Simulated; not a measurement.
**CeO2 (Fm-3m): G0W0 under other settings**

A base run on CeO2 (Fm-3m), then changed inputs.

Main program and level: unnamed code; G0W0 on PBE, plane waves, PAW; PAW set soft_1.

In doubt: the elements are of a kind flagged for part-filled d or f shells, though by formal charges that shell is empty here, so the flag may not apply.

## Step 1: The starting structure

It takes space group Fm-3m (No. 225, cubic). The conventional cell has a = 5.407 Å, b = 5.407 Å, c = 5.407 Å, α = 90.00°, β = 90.00°, γ = 90.00°. Nearest to Ce lie 8 O at 2.34 Å. Nearest to O lie 4 Ce at 2.34 Å. Farther neighbours and most contacts between anions are not listed.

The cell and positions come from the Crystallography Open Database and are kept as given unless a step says otherwise. Spin-orbit coupling is left out unless a step names it.

## Step 2: The base run: 4×4×4 mesh, 117 empty bands, screening to 120 eV, PAW set soft_1 files

G0W0 replaces the xc potential by the self-energy, built once from these orbitals. Only a window of levels is corrected, while the sums run over the empty bands that the input names. This step takes PAW set soft_1 files.

input.yaml reads:

```yaml
crystal:
  lattice:
    - [0.0, 2.70365, 2.70365]
    - [2.70365, 0.0, 2.70365]
    - [2.70365, 2.70365, 0.0]
  atoms:
    - { symbol: Ce, position: [0.0, 0.0, 0.0] }
    - { symbol: O, position: [0.25, 0.25, 0.25] }
    - { symbol: O, position: [0.75, 0.75, 0.75] }
kpoints:
  mp_grid: { grid: [4, 4, 4] }
hamiltonian:
  xc: pbe
  pseudopotentials: { kind: paw, paw: { folder: soft_1 } }
scf:
  occupations: { method: fixed }
gw:
  n_empty_bands: 117
  ecut_chi: 120
  qp_bands: [v2, c2]
  qp_kpoints: band_edges
  screening: { model: contour_deformation }
```

Run with:

```bash
dft run input.yaml --threads 3 --pin off --max-ram 92160MiB --backend cuda --events-out ev --progress --plain --runs-dir out --devices 1 --max-vram 13GiB
```

Numbers of over 12 decimals in the logs are rounded to 6 here.

Log:

```text
GPUs: using 1 of 1 available (devices: 1).
Engine: dft, x86_64-unknown-linux-gnu
Pseudopotentials: kind: paw
Pseudopotential: Ce, paw, valence charge 12, recommended cutoff 420 eV (normal), soft_1/Ce.paw
Pseudopotential: O, paw, valence charge 6, recommended cutoff 420 eV (normal), soft_1/O.paw
Functional definition: PBE
  parameter kappa = 0.804
  parameter beta = 0.066725
  exchange = pbe_x(kappa = kappa, mu = beta*pi^2/3)
  correlation = pbe_c(beta = beta)
device memory: the entry about to start is reckoned to put 0.8 GiB on a device that reports 47.0 GiB free (of which the cap on the GPU budget leaves the run 13.0 GiB)
GPU FFT provider: cuFFT
GPU libraries: cuBLAS 13.8.2, cuFFT 12.4.0, cuSOLVER 12.3.4
Crystal: 3 atoms, lattice volume = 39.526 Å³
Basis set: ecut = 420 eV, 749 PW (Γ)
Bands: 16, of which v1, the nominal top of the filled ones, is band 12 counted from 1 (11 counted from 0)
Symmetry: 48 space group operations
Space group: Fm-3m (ITA 225), of the structure as read, at distance tolerance 3.4e-5 Å
k-points: 8 of 64
Non-local potential: Ce, projectors of the file, l = 0: 3, l = 1: 2, l = 2: 2, l = 3: 3
Non-local potential: O, projectors of the file, l = 0: 2, l = 1: 2, l = 2: 1
PAW form: soft (Blöchl's): semilocal exchange-correlation on the pseudo side does not see the compensation charge
PAW one-centre angular grid: Ce, 590 points (default); XC on 64 Gauss nodes
PAW one-centre angular grid: O, 110 points (default); XC on 64 Gauss nodes
Initial density: superposition of atomic densities (chi_scale 0.1, normalization cell, long waves kept (reshape's long-wave potential 0.00 eV rms))
Initial wavefunctions: pseudopotential atomic-orbital guess
GPU buffer pool allocated for 19683 grid points (all kernels)
GPU transforms: local potential and band sums: pruned to the plane-wave sphere, on 25×25×25
Functional: x = pbe(κ = 0.804, μ = 0.219515), c = pbe(β = 0.066725)
SCF iter   1: F=—  HF=-7716.062095 eV  |F-HF|=—  |Δ(HF+E_count)|=         —  Δρ=4.82e-2  dr2=6.40e-1  ethr=3.10e-3  ⟨swp⟩=3.1  Hψ=478  notcnv=0  defer=10
preconditioner: auto → none  [insulator: Δε(μ)=2.059 eV  Ē_g=10.310 eV  n_scr=14 (ndim 8)  ℏωp=27.7 eV  f_vac=0.000  ε∞_Penn≈8.2]
SCF iter   2: F=—  HF=-7715.994285 eV  |F-HF|=—  |Δ(HF+E_count)|=   6.78e-2  Δρ=2.18e-2  dr2=1.40e-1  ethr=2.67e-3  ⟨swp⟩=2.6  Hψ=236  notcnv=0  defer=2
SCF iter   3: F=—  HF=-7716.029965 eV  |F-HF|=—  |Δ(HF+E_count)|=   3.57e-2  Δρ=1.51e-2  dr2=1.12e-1  ethr=5.84e-4  ⟨swp⟩=2.5  Hψ=215  notcnv=0  defer=4
SCF iter   4: F=—  HF=-7716.016047 eV  |F-HF|=—  |Δ(HF+E_count)|=   1.39e-2  Δρ=4.52e-3  dr2=6.81e-3  ethr=4.66e-4  ⟨swp⟩=2.5  Hψ=199  notcnv=0  defer=5
[...]
k-point 2: bands = [... 8 lower, 9.5764, 9.6298, 10.0483, 10.0483, 12.8152, 13.0021, 13.0021, 13.1533]
  k-point 7: bands = [... 8 lower, 9.7864, 9.7864, 10.0991, 10.1656, 12.8865, 13.0085, 13.0085, 13.2569]
--- G₀W₀: contour deformation, 6 samples at zero and on the imaginary axis and 1 off it, 64 q-points, 117 empty bands' worth ---
  eigenvalues of the whole cell's RPA ε∞ on this k-mesh (on a slab, of 1 + 4πα/V) = 7.6238, 7.6238, 7.6238; static W/v taken at q = 0 is 0.131167
  bands read: the sum over 129 bands ends inside a degenerate multiplet in 4 slots, whose members it reads at an even weight; the widest, k=0: bands 128 to 130 (counted from 1) at 2/3 each
  gw.qp_kpoints: band_edges: 8 of 8 stored k-points solved, in 1 pass; an edge of the gap read off the rows below is read off those points alone
  `?` marks the rows in doubt; gw_qp.tsv's column doubts and the gw_qp event give each row's grounds
    ik  band        ε_KS         Σx   Σc(E_QP)       V_xc       Z   E_QP_lin       E_QP  E_QP is
     0    11     10.2232   -25.9822     3.3881   -22.8739  0.6757    10.5008    10.5028  root
     0    12     10.2232   -25.9822     3.3881   -22.8739  0.6757    10.5008    10.5028  root
     0    13     13.1437   -23.6610   -13.0815   -38.5723  0.5498    15.3830    14.9735  root ?
     0    14     13.1437   -23.6610   -13.0815   -38.5723  0.5498    15.3830    14.9735  root ?
     1    11     10.0645   -25.4702     3.7500   -21.8679  0.6783    10.2114    10.2121  root
     1    12     10.0645   -25.4702     3.7500   -21.8679  0.6783    10.2114    10.2121  root
     1    13     13.0776   -23.4886   -12.7317   -38.0569  0.5569    15.3123    14.9142  root ?
     1    14     13.0776   -23.4886   -12.7317   -38.0569  0.5569    15.3123    14.9142  root ?
     2    11     10.0483   -25.9334     3.7131   -22.4114  0.6782    10.2383    10.2394  root
     2    12     10.0483   -25.9334     3.7131   -22.4114  0.6782    10.2383    10.2394  root
     2    13     12.8152   -23.1838   -11.5630   -36.6452  0.5813    15.0535    14.7135  root ?
     2    14     13.0021   -23.6829   -12.5404   -38.0848  0.5609    15.2604    14.8637  root ?
     3    11     10.5620   -26.2807     3.4896   -23.0427  0.6836    10.8122    10.8137  root
     3    12     10.5620   -26.2807     3.4896   -23.0427  0.6836    10.8122    10.8137  root
     3    13     12.9813   -23.1862   -12.6124   -37.6686  0.5633    15.2390    14.8513  root ?
     3    14     13.1557   -23.6067   -12.7724   -38.1970  0.5525    15.3627    14.9736  root ?
[...]
6    11     10.0387   -25.2577     4.8026   -20.3461  0.6812     9.9294     9.9298  root
     6    12     10.2116   -27.0160     3.4940   -23.9114  0.6723    10.5970    10.6009  root
     6    13     12.8545   -22.9727   -12.3311   -37.2135  0.5718    15.1355    14.7642  root ?
     6    14     12.9568   -23.7738   -12.2743   -37.9153  0.5649    15.2123    14.8240  root ?
     7    11     10.0991   -26.8439     3.6457   -23.5399  0.6717    10.4375    10.4407  root
     7    12     10.1656   -25.3446     4.7727   -20.4728  0.6834    10.0662    10.0665  root
     7    13     12.8865   -23.2385   -11.7621   -36.8690  0.5750    15.1022    14.7548  root ?
     7    14     13.0085   -23.7868   -12.4171   -38.0575  0.5615    15.2557    14.8621  root ?
[key lines of the parts left out:]
SCF converged after 7 iterations
Free energy (F): -7716.016077 eV
Fermi energy:    10.847226 eV
```

Wall time 12 s (1 × NVIDIA H100 80GB HBM3 (shared by 6 runs) with 3 threads of AMD EPYC 7R13 (Zen 3), shared host); peak memory 1 GiB; 9.2 s of CPU time.

The column dr2 measures how far the density is from self-consistency, as an energy; F and HF (Harris–Foulkes) agree once it is small.

Numbers from this step:

```
bands summed                                 : 129
RPA ε∞ on this mesh (eigenvalues)            : 7.624, 7.624, 7.624
plane waves in the screening matrix          : 113
q-points in the mesh                         : 64
G0W0 gap on the mesh                         : 3.680 eV
k of the valence top                         : 0, 0.25, -0.25
k of the conduction bottom                   : 0, 0, -0.5
starting gap on the mesh                     : 1.968 eV
Z at the valence top                         : 0.6907
Z at the conduction bottom                   : 0.5813
least direct G0W0 gap on the computed points : 3.759 eV
```

The gap on the mesh goes from 1.97 eV to 3.68 eV, a correction of +1.71 eV. The program marks an edge row as in doubt. Between the two edge states, bare exchange in place of the xc potential would open the gap by 17.02 eV, and correlation takes back 15.31 eV.

## Step 3: Variant: wider window of levels

Edit input.yaml of step 2 so:

```diff
@@ -17,6 +17,6 @@
 gw:
-  n_empty_bands: 117
-  ecut_chi: 120
-  qp_bands: [v2, c2]
-  qp_kpoints: band_edges
+  n_empty_bands: 89
+  ecut_chi: 100
+  qp_bands: [v8, c4]
+  qp_kpoints: [[0, 0, 0]]
   screening: { model: contour_deformation }
```

Log:

```text
GPUs: using 1 of 1 available (devices: 1).
[...]
GPU FFT provider: cuFFT
GPU libraries: cuBLAS 13.8.2, cuFFT 12.4.0, cuSOLVER 12.3.4
Crystal: 3 atoms, lattice volume = 39.526 Å³
Basis set: ecut = 420 eV, 749 PW (Γ)
Bands: 16, of which v1, the nominal top of the filled ones, is band 12 counted from 1 (11 counted from 0)
Symmetry: 48 space group operations
[...]
k-points: 8 of 64
[...]
GPU buffer pool allocated for 19683 grid points (all kernels)
[...]
SCF iter   1: F=—  HF=-7716.062095 eV  |F-HF|=—  |Δ(HF+E_count)|=         —  Δρ=4.82e-2  dr2=6.40e-1  ethr=3.10e-3  ⟨swp⟩=3.1  Hψ=478  notcnv=0  defer=10
[...]
SCF iter   7: F=-7716.016077 eV  HF=-7716.016077 eV  |F-HF|=9.97e-9  |Δ(HF+E_count)|=   1.84e-6  Δρ=1.93e-5  dr2=9.78e-8  ethr=4.17e-10  ⟨swp⟩=4.5  Hψ=588  notcnv=0
SCF 1 converged in 7 iterations: F = -7716.016077 eV  dr2 = 9.78e-8
[...]
NSCF: frozen V_eff on 8 k-points
[...]
G₀W₀ screening: q 1/8
[... further progress lines ...]
[...]
SCF converged after 7 iterations
Free energy (F): -7716.016077 eV
[...]
Internal energy: -7716.016077 eV  (E = F + TS)
E sigma→0 (E₀):  -7716.016077 eV
Fermi energy:    10.847226 eV
[...]
--- Band table (eV; the first three rows and the last of 8) ---
  k-point 0: bands = [... 8 lower, 6.9571, 10.2232, 10.2232, 10.2232, 13.1437, 13.1437, 13.1437, 13.3965]
  k-point 1: bands = [... 8 lower, 8.2880, 9.8363, 10.0645, 10.0645, 13.0776, 13.0776, 13.1485, 13.3247]
  k-point 2: bands = [... 8 lower, 9.5764, 9.6298, 10.0483, 10.0483, 12.8152, 13.0021, 13.0021, 13.1533]
  k-point 7: bands = [... 8 lower, 9.7864, 9.7864, 10.0991, 10.1656, 12.8865, 13.0085, 13.0085, 13.2569]
[...]
0     5     -3.7033   -27.4331     6.0361   -21.2762  0.6109    -3.8233    -3.8241  root
     0     6     -3.7033   -27.4331     6.0361   -21.2762  0.6109    -3.8233    -3.8241  root
     0     7      6.9571   -23.7988     6.1038   -17.7820  0.6280     7.0460     7.0440  root
     0     8      6.9571   -23.7988     6.1038   -17.7820  0.6280     7.0460     7.0440  root
     0     9      6.9571   -23.7988     6.1038   -17.7820  0.6280     7.0460     7.0440  root
     0    10     10.2232   -25.9822     3.4808   -22.8739  0.6778    10.5921    10.5956  root
     0    11     10.2232   -25.9822     3.4808   -22.8739  0.6778    10.5921    10.5956  root
     0    12     10.2232   -25.9822     3.4808   -22.8739  0.6778    10.5921    10.5956  root
     0    13     13.1437   -23.6610   -12.9967   -38.5723  0.5530    15.5275    15.0583  root ?
     0    14     13.1437   -23.6610   -12.9967   -38.5723  0.5530    15.5275    15.0583  root ?
     0    15     13.1437   -23.6610   -12.9967   -38.5723  0.5530    15.5275    15.0583  root ?
     0    16     13.3965   -25.7575   -11.5712   -39.3147  0.5709    15.8162    15.3825  root ?
```

It took 8.8 s on 1 × NVIDIA H100 80GB HBM3 (shared by 6 runs) with 3 threads; peak memory 1 GiB.

Absolute levels on the run's own zero. QP, by row:

```
k index  band  KS (eV)  Sigma_x (eV)  Sigma_c (eV)  Vxc (eV)       Z  QP linearised (eV)  QP (eV)  source                        doubts
      0     5   -3.703        -27.43         6.036    -21.28  0.6109              -3.823   -3.824    root                              
      0     6   -3.703        -27.43         6.036    -21.28  0.6109              -3.823   -3.824    root                              
      0     7    6.957         -23.8         6.104    -17.78   0.628               7.046    7.044    root                              
      0     8    6.957         -23.8         6.104    -17.78   0.628               7.046    7.044    root                              
      0     9    6.957         -23.8         6.104    -17.78   0.628               7.046    7.044    root                              
      0    10    10.22        -25.98         3.481    -22.87  0.6778               10.59     10.6    root                              
      0    11    10.22        -25.98         3.481    -22.87  0.6778               10.59     10.6    root                              
      0    12    10.22        -25.98         3.481    -22.87  0.6778               10.59     10.6    root                              
      0    13    13.14        -23.66           -13    -38.57   0.553               15.53    15.06    root  z_under_floor,energies_apart
      0    14    13.14        -23.66           -13    -38.57   0.553               15.53    15.06    root  z_under_floor,energies_apart
      0    15    13.14        -23.66           -13    -38.57   0.553               15.53    15.06    root  z_under_floor,energies_apart
      0    16     13.4        -25.76        -11.57    -39.31  0.5709               15.82    15.38    root  z_under_floor,energies_apart
```

Against the base:

```
              setting        base      variant
          empty bands         117           89
screening cutoff (eV)         120          100
         levels asked    v2 to c2     v8 to c4
         points asked  band edges  [[0, 0, 0]]
```

## Step 4: Results

```
base                   : 3.68 eV, 12 s
wider window of levels : direct gap at the listed points 4.46 eV, 8.8 s
```

**Reading.** Wider window of levels: only the listed points were computed; the least direct gap there is 4.46 eV, with empty bands, screening cutoff, levels asked and points asked changed against the base. All runs here use a coarse mesh and modest cutoffs; they test settings and are not final values. The 4×4×4 mesh is coarse for this cell (its supercell is 15 Å along the shortest edge). The RPA ε∞ on it, from the PBE start, is 7.62; such meshes misread the long-range screening, most where the gap is narrow. Empty 4f levels lie among the conduction bands. Their place in the start is unsure; it enters the screening, and the edge itself where they lie low. The runs have no spin polarisation. For a closed low-spin shell that is the natural state; where a d or f shell is open it is a constraint, and the gap is then not the crystal's own. The compound holds f electrons or empty f levels, where one-shot G0W0 is unsure. The many-body steps are scalar-relativistic: spin-orbit coupling is not in them. The program marks a band-edge row as in doubt, so the gap is less sure than its digits.

[Paths, hosts, dates, memory and timing lines, banners, echoed tables and standing remarks are left out of the program output.]

[Logs are printed without paths, hosts, clocks, repeated set-up lines and the standing remarks that a program may print on its own settings, such as how far it seeks lower states.]

[Runs of the session that timed out or met a known fault of the program may be left out.]

[Cells called generated may have been cut or substituted from an entry of the Crystallography Open Database or the Materials Project.]

[Hosts, paths, dates, database ids (printed as entryN), source tags and the programs' standing remarks are cut or masked in the printed files.]
